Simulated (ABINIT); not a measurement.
# A GW chain in ABINIT: GaS (P6_3/mmc), part 2 of 3

Wanted: ground state, empty states, screening and self-energy for GaS (P6_3/mmc).

ABINIT 10.8.3; PBE and many-body steps on it, plane waves. Known limits of the many-body steps: not at the basis limit; no spin-orbit coupling; coarse k mesh.

So far. Step 2 (Ground state): The gap is indirect, with the least direct gap 0.06 eV higher.

## (3) Bands along the symmetry lines

Level of this step: DFT, PBE, plane waves, norm-conserving pseudopotentials (ABINIT).

Levels along a band path, at the cheap level, show where the edges lie and whether the meshes to come will hold them.

run.abi reads:

```
acell 3*1.0 Angstrom
rprim 
  3.585000000019 -0.000000000004 0.000000000000
  -1.792500000006 3.104701072586 0.000000000000
  0.000000000000 0.000000000000 15.500000000000
ntypat 2
znucl 31 16
natom 8
typat 1 1 1 1 2 2 2 2
xred 
  0.333333333333 0.666666666667 0.170000000000
  0.666666666667 0.333333333333 0.670000000000
  0.333333333333 0.666666666667 0.330000000000
  0.666666666667 0.333333333333 0.830000000000
  0.333333333333 0.666666666667 0.600000000000
  0.666666666667 0.333333333333 0.100000000000
  0.333333333333 0.666666666667 0.900000000000
  0.666666666667 0.333333333333 0.400000000000
pp_dirpath "pseudos"
pseudos "Ga.upf, S.upf"
ecut 45
iscf -2
irdden 1
kptopt 0
nkpt 39
kpt 
  0.00000000 0.00000000 0.00000000
  0.12500000 0.00000000 0.00000000
  0.25000000 0.00000000 0.00000000
  0.37500000 0.00000000 0.00000000
  0.50000000 0.00000000 0.00000000
  0.45833333 0.08333333 0.00000000
  0.41666666 0.16666666 0.00000000
  0.37500000 0.25000000 0.00000000
  0.33333333 0.33333333 0.00000000
  0.25000000 0.25000000 0.00000000
  0.16666666 0.16666666 0.00000000
  0.08333333 0.08333333 0.00000000
  0.00000000 0.00000000 0.00000000
  0.00000000 0.00000000 0.12500000
  0.00000000 0.00000000 0.25000000
  0.00000000 0.00000000 0.37500000
  0.00000000 0.00000000 0.50000000
  0.12500000 0.00000000 0.50000000
  0.25000000 0.00000000 0.50000000
  0.37500000 0.00000000 0.50000000
  0.50000000 0.00000000 0.50000000
  0.45833333 0.08333333 0.50000000
  0.41666666 0.16666666 0.50000000
  0.37500000 0.25000000 0.50000000
  0.33333333 0.33333333 0.50000000
  0.25000000 0.25000000 0.50000000
  0.16666666 0.16666666 0.50000000
  0.08333333 0.08333333 0.50000000
  0.00000000 0.00000000 0.50000000
  0.50000000 0.00000000 0.50000000
  0.50000000 0.00000000 0.37500000
  0.50000000 0.00000000 0.25000000
  0.50000000 0.00000000 0.12500000
  0.50000000 0.00000000 0.00000000
  0.33333333 0.33333333 0.50000000
  0.33333333 0.33333333 0.37500000
  0.33333333 0.33333333 0.25000000
  0.33333333 0.33333333 0.12500000
  0.33333333 0.33333333 0.00000000
istwfk *1
nband 61
nbdbuf 2
tolwfr 1e-08
nstep 40
prtwf 0
prtvol 0
indata_prefix "in"
outdata_prefix "out"
tmpdata_prefix "tmp"
```

Run with:

```bash
> OMP_NUM_THREADS=1 mpirun -n 8 abinit run.abi > log
```

Numbers of over 12 decimals in the logs are rounded to 6 here.

The program printed:

```text
.Version 10.8.3 of ABINIT. v10.8.2 released Aug 2026.

 Symmetries : space group P6_3/m m c (#194); Bravais hP (primitive hexag.)
[... echo of the input left out ...]
== DATASET  1 ==================================================================
-   mpi_nproc: 8, omp_nthreads: 1 (-1 if OMP is not activated)

--- !DatasetInfo
iteration_state: {dtset: 1, }
dimensions: {natom: 8, nkpt: 39, mband: 61, nsppol: 1, nspinor: 1, nspden: 1, mpw: 16842, }
cutoff_energies: {ecut:  45.0, pawecutdg:  -1.0, }
electrons: {nelect:   1.08000000E+02, charge:   0.00000000E+00, occopt:   1.00000000E+00, tsmear:   1.00000000E-02, }

 Real(R)+Recip(G) space primitive vectors, cartesian coordinates (Bohr,Bohr^-1):
 R(1)=  6.7746682  0.0000000  0.0000000  G(1)=  0.1476087  0.0852219  0.0000000
 R(2)= -3.3873341  5.8670347  0.0000000  G(2)=  0.0000000  0.1704439  0.0000000
 R(3)=  0.0000000  0.0000000 29.2907550  G(3)=  0.0000000  0.0000000  0.0341405
 Unit cell volume ucvol=  1.1642259E+03 bohr^3
 Angles (23,13,12)=  9.00000000E+01  9.00000000E+01  1.20000000E+02 degrees

 getcut: wavevector=  0.0000  0.0000  0.0000  ngfft=  45  45 180
         ecut(hartree)=     45.000   => boxcut(ratio)=   2.03503

--- Pseudopotential description ------------------------------------------------
- Ga Generated using ONCVPSP code by D. R. Hamann
- 31.00000  21.00000  171031                  znucl, zion, pspdat
12 -101130 2 -1 1902                          pspcod,pspxc,lmax,lloc,mmax
     nproj     2     2     2
  pspatm : epsatm=   21.85474337
         --- l  ekb(1:nproj) -->
             0    4.962806   -1.220223
             1   -5.679278   -1.350476
             2  -10.596651   -3.839775
 pspatm: atomic psp has been read  and splines computed

- S Generated using ONCVPSP code by D. R. Hamann
- 16.00000   6.00000  220131                  znucl, zion, pspdat
12 -101130 2 -1 1148                          pspcod,pspxc,lmax,lloc,mmax
     nproj     2     2     2
  pspatm : epsatm=    9.04179067
         --- l  ekb(1:nproj) -->
[...]
pspatm: atomic psp has been read  and splines computed

--------------------------------------------------------------------------------

================================================================================
 prteigrs : about to open file out_EIG
 Non-SCF case, kpt    1 (  0.00000  0.00000  0.00000), residuals and eigenvalues=
  2.59E-09  2.36E-09  7.29E-09  2.86E-09  3.11E-09  8.54E-09  2.56E-09  3.77E-09
  2.70E-09  4.06E-09  5.68E-09  3.84E-09  3.64E-09  3.52E-09  5.36E-09  5.10E-09
  8.19E-09  4.43E-09  4.33E-09  5.88E-09  6.68E-09  6.63E-09  7.26E-09  9.30E-09
[...]
6.57E-09  3.63E-09  8.62E-09  5.27E-05  6.33E-09
 -5.1197E+00 -5.1197E+00 -5.1196E+00 -5.1196E+00 -3.3070E+00 -3.3070E+00
 -3.3069E+00 -3.3069E+00 -3.3069E+00 -3.3069E+00 -3.3069E+00 -3.3069E+00
[...]
2.3165E-01  2.5095E-01  2.8265E-01  2.8265E-01  3.2276E-01  3.2276E-01
  3.2900E-01

--- !ResultsGS
iteration_state: {dtset: 1, }
comment   : Summary of ground state results
lattice_vectors:
- [  6.7746682,  -0.0000000,   0.0000000, ]
- [ -3.3873341,   5.8670347,   0.0000000, ]
- [  0.0000000,   0.0000000,  29.2907550, ]
lattice_lengths: [   6.77467,    6.77467,   29.29075, ]
lattice_angles: [ 90.000,  90.000, 120.000, ] # degrees, (23, 13, 12)
lattice_volume:   1.1642259E+03
convergence: {deltae:  0.000E+00, res2:  0.000E+00, residm:  9.969E-09, diffor:  0.000E+00, }
etotal    :  -1.03744581E+03
entropy   :   0.00000000E+00
fermie    :   1.66354560E-01
cartesian_stress_tensor: null
pressure_GPa: null
xred      :
- [  3.3333E-01,   6.6667E-01,   1.7000E-01, Ga]
- [  6.6667E-01,   3.3333E-01,   6.7000E-01, Ga]
- [  3.3333E-01,   6.6667E-01,   3.3000E-01, Ga]
- [  6.6667E-01,   3.3333E-01,   8.3000E-01, Ga]
- [  3.3333E-01,   6.6667E-01,   6.0000E-01,  S]
- [  6.6667E-01,   3.3333E-01,   1.0000E-01,  S]
- [  3.3333E-01,   6.6667E-01,   9.0000E-01,  S]
- [  6.6667E-01,   3.3333E-01,   4.0000E-01,  S]
cartesian_forces: null
force_length_stats: {min: null, max: null, mean: null, }

 Integrated electronic density in atomic spheres:
 ------------------------------------------------
 Atom  Sphere_radius  Integrated_density
[...]
================================================================================

 ----iterations are completed or convergence reached----

 Mean square residual over all n,k,spin=   54.367E-10; max=  99.694E-10
 reduced coordinates (array xred) for    8 atoms
[...]
0.333333333333      0.666666666667      0.900000000000
       0.666666666667      0.333333333333      0.400000000000

 cartesian coordinates (angstrom) at end:
    1      2.33e-12     2.069801     2.635000
    2      1.792500     1.034900    10.385000
    3      2.33e-12     2.069801     5.115000
[...]
7      2.33e-12     2.069801    13.950000
    8      1.792500     1.034900     6.200000
 length scales=  1.889726125908  1.889726125908  1.889726125908 bohr
              =  1.000000000000  1.000000000000  1.000000000000 angstroms
 prteigrs : about to open file out_EIG
 Eigenvalues (hartree) for nkpt=  39  k points:
 kpt#   1, nband= 61, wtk=  1.00000, kpt=  0.0000  0.0000  0.0000 (reduced coord)
[...]
kpt#   2, nband= 61, wtk=  1.00000, kpt=  0.1250  0.0000  0.0000 (reduced coord)
[...]
kpt#   3, nband= 61, wtk=  1.00000, kpt=  0.2500  0.0000  0.0000 (reduced coord)
[...]
kpt#  38, nband= 61, wtk=  1.00000, kpt=  0.3333  0.3333  0.1250 (reduced coord)
[...]
0.28202    0.28202    0.32361    0.32361    0.33071
 kpt#  39, nband= 61, wtk=  1.00000, kpt=  0.3333  0.3333  0.0000 (reduced coord)
[...]
-0.10157   -0.10157   -0.07147   -0.07147   -0.01693   -0.00985   -0.00406    0.00468
   0.05495    0.05495    0.07941    0.07941    0.09451    0.09451    0.23165    0.25095
   0.28265    0.28265    0.32276    0.32276    0.32900

== END DATASET(S) ==============================================================
================================================================================

 -outvars: echo values of variables after computation  --------
            nband          61
             nkpt          39
          spgroup         194
 [... the other variables as echoed above ...]

 Calculation completed.
```

Elapsed: 5.1 min, on 8 MPI ranks of Intel Xeon Platinum 8259CL at 2.50GHz (Skylake/Cascade Lake), shared host; peak memory 1.6 GiB; 41 min of CPU time.

Numbers from this step:

| Item | Value |
| --- | --- |
| gap | 1.582 eV |
| k of the valence top | 0, 0, 0 |
| k of the conduction bottom | 0.5, 0, 0 |
| least direct gap | 1.644 eV |

The gap is 1.582 eV, as in the run before at this level.

The electronic bands at the labelled points (eV, zero at the top of the highest filled band):

```tsv
point	band 51	band 52	band 53	band 54	band 55	band 56	band 57	band 58
Γ	-1.45	-1.42	-1.42	0.00	1.64	2.35	2.84	3.05
halfway	-2.22	-2.06	-1.00	-0.59	2.36	2.76	2.79	2.88
M	-2.58	-2.37	-2.19	-1.64	1.58	1.68	2.07	2.36
halfway	-2.69	-2.24	-2.15	-1.64	2.26	2.28	2.47	3.08
K	-2.37	-2.37	-1.95	-1.95	1.78	2.30	3.16	3.16
halfway	-2.65	-2.31	-0.95	-0.77	2.96	3.12	3.20	3.34
Γ	-1.45	-1.42	-1.42	0.00	1.64	2.35	2.84	3.05
halfway	-1.43	-1.43	-1.22	-0.23	1.80	2.28	2.87	3.01
A	-1.45	-1.45	-0.73	-0.73	2.09	2.09	2.93	2.93
halfway	-2.11	-2.11	-0.74	-0.74	2.51	2.51	2.85	2.85
L	-2.58	-2.58	-1.91	-1.91	1.79	1.79	2.04	2.04
halfway	-2.43	-2.43	-1.85	-1.85	2.27	2.27	2.74	2.74
H	-2.55	-2.55	-1.84	-1.84	2.00	2.00	3.06	3.06
halfway	-2.71	-2.71	-0.82	-0.82	3.06	3.06	3.25	3.25
A	-1.45	-1.45	-0.73	-0.73	2.09	2.09	2.93	2.93
jump to L	-2.58	-2.58	-1.91	-1.91	1.79	1.79	2.04	2.04
halfway	-2.60	-2.43	-2.11	-1.72	1.62	1.80	1.98	2.27
M	-2.58	-2.37	-2.19	-1.64	1.58	1.68	2.07	2.36
jump to H	-2.55	-2.55	-1.84	-1.84	2.00	2.00	3.06	3.06
halfway	-2.46	-2.46	-1.89	-1.89	1.84	2.20	3.11	3.11
K	-2.37	-2.37	-1.95	-1.95	1.78	2.30	3.16	3.16
```

## (4) Empty states on the mesh, 3×3×1 mesh, 290 bands

The sums over transitions need many empty states on a uniform mesh; this step solves for them.

run.abi reads:

```
acell 3*1.0 Angstrom
rprim 
  3.585000000019 -0.000000000004 0.000000000000
  -1.792500000006 3.104701072586 0.000000000000
  0.000000000000 0.000000000000 15.500000000000
ntypat 2
znucl 31 16
natom 8
typat 1 1 1 1 2 2 2 2
xred 
  0.333333333333 0.666666666667 0.170000000000
  0.666666666667 0.333333333333 0.670000000000
  0.333333333333 0.666666666667 0.330000000000
  0.666666666667 0.333333333333 0.830000000000
  0.333333333333 0.666666666667 0.600000000000
  0.666666666667 0.333333333333 0.100000000000
  0.333333333333 0.666666666667 0.900000000000
  0.666666666667 0.333333333333 0.400000000000
pp_dirpath "pseudos"
pseudos "Ga.upf, S.upf"
ecut 45
ngkpt 3 3 1
nshiftk 1
shiftk 0 0 0
kptopt 1
chksymbreak 0
iscf -2
irdden 1
istwfk *1
nband 290
nbdbuf 26
tolwfr 1e-09
nstep 60
prtvol 0
indata_prefix "in"
outdata_prefix "out"
tmpdata_prefix "tmp"
```

The program printed:

```text
.Version 10.8.3 of ABINIT. v10.8.2 released Aug 2026.

 Symmetries : space group P6_3/m m c (#194); Bravais hP (primitive hexag.)
[... echo of the input left out ...]
== DATASET  1 ==================================================================
-   mpi_nproc: 8, omp_nthreads: 1 (-1 if OMP is not activated)
-    --> not optimal distribution: autoparal keyword recommended in input file <--

--- !DatasetInfo
iteration_state: {dtset: 1, }
dimensions: {natom: 8, nkpt: 3, mband: 290, nsppol: 1, nspinor: 1, nspden: 1, mpw: 16842, }
cutoff_energies: {ecut:  45.0, pawecutdg:  -1.0, }
electrons: {nelect:   1.08000000E+02, charge:   0.00000000E+00, occopt:   1.00000000E+00, tsmear:   1.00000000E-02, }

 Real(R)+Recip(G) space primitive vectors, cartesian coordinates (Bohr,Bohr^-1):
 R(1)=  6.7746682  0.0000000  0.0000000  G(1)=  0.1476087  0.0852219  0.0000000
 R(2)= -3.3873341  5.8670347  0.0000000  G(2)=  0.0000000  0.1704439  0.0000000
 R(3)=  0.0000000  0.0000000 29.2907550  G(3)=  0.0000000  0.0000000  0.0341405
 Unit cell volume ucvol=  1.1642259E+03 bohr^3
 Angles (23,13,12)=  9.00000000E+01  9.00000000E+01  1.20000000E+02 degrees

 getcut: wavevector=  0.0000  0.0000  0.0000  ngfft=  45  45 180
         ecut(hartree)=     45.000   => boxcut(ratio)=   2.03503

--- Pseudopotential description ------------------------------------------------
- Ga Generated using ONCVPSP code by D. R. Hamann
- 31.00000  21.00000  171031                  znucl, zion, pspdat
12 -101130 2 -1 1902                          pspcod,pspxc,lmax,lloc,mmax
     nproj     2     2     2
  pspatm : epsatm=   21.85474337
         --- l  ekb(1:nproj) -->
             0    4.962806   -1.220223
             1   -5.679278   -1.350476
             2  -10.596651   -3.839775
 pspatm: atomic psp has been read  and splines computed

- S Generated using ONCVPSP code by D. R. Hamann
- 16.00000   6.00000  220131                  znucl, zion, pspdat
12 -101130 2 -1 1148                          pspcod,pspxc,lmax,lloc,mmax
     nproj     2     2     2
  pspatm : epsatm=    9.04179067
         --- l  ekb(1:nproj) -->
[...]
pspatm: atomic psp has been read  and splines computed

--------------------------------------------------------------------------------

================================================================================
 prteigrs : about to open file out_EIG
 Non-SCF case, kpt    1 (  0.00000  0.00000  0.00000), residuals and eigenvalues=
  6.14E-10  8.07E-10  6.33E-10  7.25E-10  3.21E-10  4.27E-10  3.29E-10  4.54E-10
  3.78E-10  3.87E-10  3.94E-10  3.98E-10  4.53E-10  4.18E-10  3.95E-10  4.46E-10
  2.58E-10  2.30E-10  1.99E-10  1.96E-10  1.84E-10  2.16E-10  1.91E-10  3.10E-10
[...]
3.38E-04  1.16E-04
 -5.1197E+00 -5.1197E+00 -5.1196E+00 -5.1196E+00 -3.3070E+00 -3.3070E+00
 -3.3069E+00 -3.3069E+00 -3.3069E+00 -3.3069E+00 -3.3069E+00 -3.3069E+00
 -3.3053E+00 -3.3053E+00 -3.3049E+00 -3.3048E+00 -3.8444E-01 -3.8441E-01
[...]
2.3571E+00  2.3762E+00  2.3777E+00  2.3825E+00  2.3825E+00  2.3837E+00
  2.3881E+00  2.3881E+00  2.4043E+00  2.4112E+00  2.4317E+00  2.4340E+00
  2.4404E+00  2.4458E+00
 prteigrs : prtvol=0 or 1, do not print more k-points.

--- !ResultsGS
iteration_state: {dtset: 1, }
comment   : Summary of ground state results
lattice_vectors:
- [  6.7746682,  -0.0000000,   0.0000000, ]
- [ -3.3873341,   5.8670347,   0.0000000, ]
- [  0.0000000,   0.0000000,  29.2907550, ]
lattice_lengths: [   6.77467,    6.77467,   29.29075, ]
lattice_angles: [ 90.000,  90.000, 120.000, ] # degrees, (23, 13, 12)
lattice_volume:   1.1642259E+03
convergence: {deltae:  0.000E+00, res2:  0.000E+00, residm:  9.991E-10, diffor:  0.000E+00, }
etotal    :  -1.03744581E+03
entropy   :   0.00000000E+00
fermie    :   1.66354560E-01
cartesian_stress_tensor: null
pressure_GPa: null
xred      :
- [  3.3333E-01,   6.6667E-01,   1.7000E-01, Ga]
- [  6.6667E-01,   3.3333E-01,   6.7000E-01, Ga]
- [  3.3333E-01,   6.6667E-01,   3.3000E-01, Ga]
- [  6.6667E-01,   3.3333E-01,   8.3000E-01, Ga]
- [  3.3333E-01,   6.6667E-01,   6.0000E-01,  S]
- [  6.6667E-01,   3.3333E-01,   1.0000E-01,  S]
- [  3.3333E-01,   6.6667E-01,   9.0000E-01,  S]
- [  6.6667E-01,   3.3333E-01,   4.0000E-01,  S]
cartesian_forces: null
force_length_stats: {min: null, max: null, mean: null, }

 Integrated electronic density in atomic spheres:
 ------------------------------------------------
 Atom  Sphere_radius  Integrated_density
[...]
================================================================================

 ----iterations are completed or convergence reached----

 Mean square residual over all n,k,spin=   37.515E-11; max=  99.914E-11
 reduced coordinates (array xred) for    8 atoms
[...]
0.333333333333      0.666666666667      0.900000000000
       0.666666666667      0.333333333333      0.400000000000

 cartesian coordinates (angstrom) at end:
    1      2.33e-12     2.069801     2.635000
    2      1.792500     1.034900    10.385000
    3      2.33e-12     2.069801     5.115000
[...]
7      2.33e-12     2.069801    13.950000
    8      1.792500     1.034900     6.200000
 length scales=  1.889726125908  1.889726125908  1.889726125908 bohr
              =  1.000000000000  1.000000000000  1.000000000000 angstroms
 prteigrs : about to open file out_EIG
 Eigenvalues (hartree) for nkpt=   3  k points:
 kpt#   1, nband=290, wtk=  0.11111, kpt=  0.0000  0.0000  0.0000 (reduced coord)
[...]
2.31778    2.33272    2.33273    2.34232    2.35714    2.37625    2.37766    2.38245
   2.38248    2.38375    2.38806    2.38810    2.40432    2.41116    2.43170    2.43396
   2.44035    2.44578
 prteigrs : prtvol=0 or 1, do not print more k-points.

== END DATASET(S) ==============================================================
================================================================================

 -outvars: echo values of variables after computation  --------
            nband         290
             nkpt           3
          spgroup         194
 [... the other variables as echoed above ...]

 Calculation completed.
```

Run time: 8.1 min. Hardware: 8 MPI ranks; peak memory 1.1 GiB.

This step gave:

| Quantity | Value |
| --- | --- |
| gap | 1.644 eV |
| k of the valence top | 0, 0, 0 |
| k of the conduction bottom | 0, 0, 0 |
| least direct gap | 1.644 eV |
| k points computed | 3 |
| lowest point of the top converged band, above the valence top | 57.6305 eV |

On this mesh the gap is 1.644 eV. The earlier step found 1.582 eV, so this mesh misses an edge.

## (5) Screening, 3×3×1 mesh, 264 bands, screening to 130.6 eV

The RPA dielectric matrix is built and inverted for each q.

This step: RPA screening on PBE, plane waves, norm-conserving pseudopotentials.

Changes to run.abi since step 4:

```diff
@@ -26,10 +26,11 @@
 chksymbreak 0
-iscf -2
-irdden 1
 istwfk *1
-nband 290
-nbdbuf 26
-tolwfr 1e-09
-nstep 60
-prtvol 0
+occopt 1
+irdwfk 1
+optdriver 3
+nband 264
+ecuteps 4.8
+inclvkb 2
+awtr 1
+symchi 1
 indata_prefix "in"
```

The program printed:

```text
.Version 10.8.3 of ABINIT. v10.8.2 released Aug 2026.

 Symmetries : space group P6_3/m m c (#194); Bravais hP (primitive hexag.)
[... echo of the input left out ...]
== DATASET  1 ==================================================================
-   mpi_nproc: 8, omp_nthreads: 1 (-1 if OMP is not activated)

--- !DatasetInfo
iteration_state: {dtset: 1, }
dimensions: {natom: 8, nkpt: 3, mband: 264, nsppol: 1, nspinor: 1, nspden: 1, mpw: 16842, }
cutoff_energies: {ecut:  45.0, pawecutdg:  -1.0, }
electrons: {nelect:   1.08000000E+02, charge:   0.00000000E+00, occopt:   1.00000000E+00, tsmear:   1.00000000E-02, }

 SCREENING: Calculation of the susceptibility and dielectric matrices

 Based on a program developped by R.W. Godby, V. Olevano, G. Onida, and L. Reining.
 Incorporated in ABINIT by V. Olevano, G.-M. Rignanese, and M. Torrent.
.Using double precision arithmetic ; gwpc =  8

[... cell and pseudopotentials left out ...]
--------------------------------------------------------------------------------

 ==== K-mesh for the wavefunctions ====
 Number of points in the irreducible wedge :     3
[... list of points left out ...]
 Together with 24 symmetry operations and time-reversal symmetry
 yields     9 points in the full Brillouin Zone.

 ==== Q-mesh for the screening function ====
 Number of points in the irreducible wedge :     3
[... list of points left out ...]
 Together with 24 symmetry operations and time-reversal symmetry
 yields     9 points in the full Brillouin Zone.

 setmesh: FFT mesh size selected  =    24x   24x  120
          total number of points  =        69120

 vcoul_init : cutoff-mode = AUXILIARY_FUNCTION
 q-points for optical limit:   1
     1)      0.000010    0.000020    0.000030

- screening: taking advantage of time-reversal symmetry
- Maximum band index for partially occupied states nbvw = 54
- Remaining bands to be divided among processors   nbcw = 210
- Number of bands treated by each node ~26

 Number of electrons calculated from density =  108.0000; Expected =  108.0000
 average of density, n =  0.092766
 r_s =    1.3704
 omega_plasma =   29.3798 [eV]

 calculating chi0 at frequencies [eV] :
  1    0.000000E+00    0.000000E+00
  2    0.000000E+00    2.937980E+01

--------------------------------------------------------------------------------
  q-point number  1        q = ( 0.000000, 0.000000, 0.000000) [r.l.u.]
--------------------------------------------------------------------------------
[... chi0 elements left out ...]
 For q-point:  0.000010 0.000020 0.000030
  dielectric constant =   9.6379
  dielectric constant without local fields =  11.0506

  Average fulfillment of the sum rule on Im[epsilon] for q-point    1 :     41.23  [%]
[... wings left out ...]
  q-point number  2        q = ( 0.333333, 0.000000, 0.000000) [r.l.u.]
--------------------------------------------------------------------------------
[... chi0 elements left out ...]
  Average fulfillment of the sum rule on Im[epsilon] for q-point    2 :     39.21  [%]

 [... 1 further q-points ...]
```

Run time: 3 min. Hardware: 8 MPI ranks; peak memory 4.7 GiB; 24 min of CPU time.

This step gave:

- ε∞ with local fields, on this mesh, along the program's q direction: 9.638
- the same without local fields: 11.05
- plasma frequency: 29.38 eV
- plane waves in the screening matrix: 587

Local fields lower ε∞ by 13 %. On a Γ-centred mesh this coarse the value itself is usually too large, while a short band sum pulls it down.

(Continued in part 3 of 3.)

[Paths, hosts, dates, memory and timing lines, banners, echoed tables and standing remarks are left out of the program output.]

[Logs are printed without paths, hosts, clocks, repeated set-up lines and the standing remarks that a program may print on its own settings, such as how far it seeks lower states.]

[Runs of the session that timed out or met a known fault of the program may be left out.]

[Hosts, paths, dates, database ids (printed as entryN), source tags and the programs' standing remarks are cut or masked in the printed files.]

[G0W0 gaps are taken among the corrected bands and points alone; a level outside them can change the order at an edge.]

[Where the unnamed code stands beside ABINIT at settings called matched, ABINIT's density can come from a denser mesh and the files from another edition; pairs whose starting gaps differed by over 0.03 eV were left out, so agreement reads better than it is.]
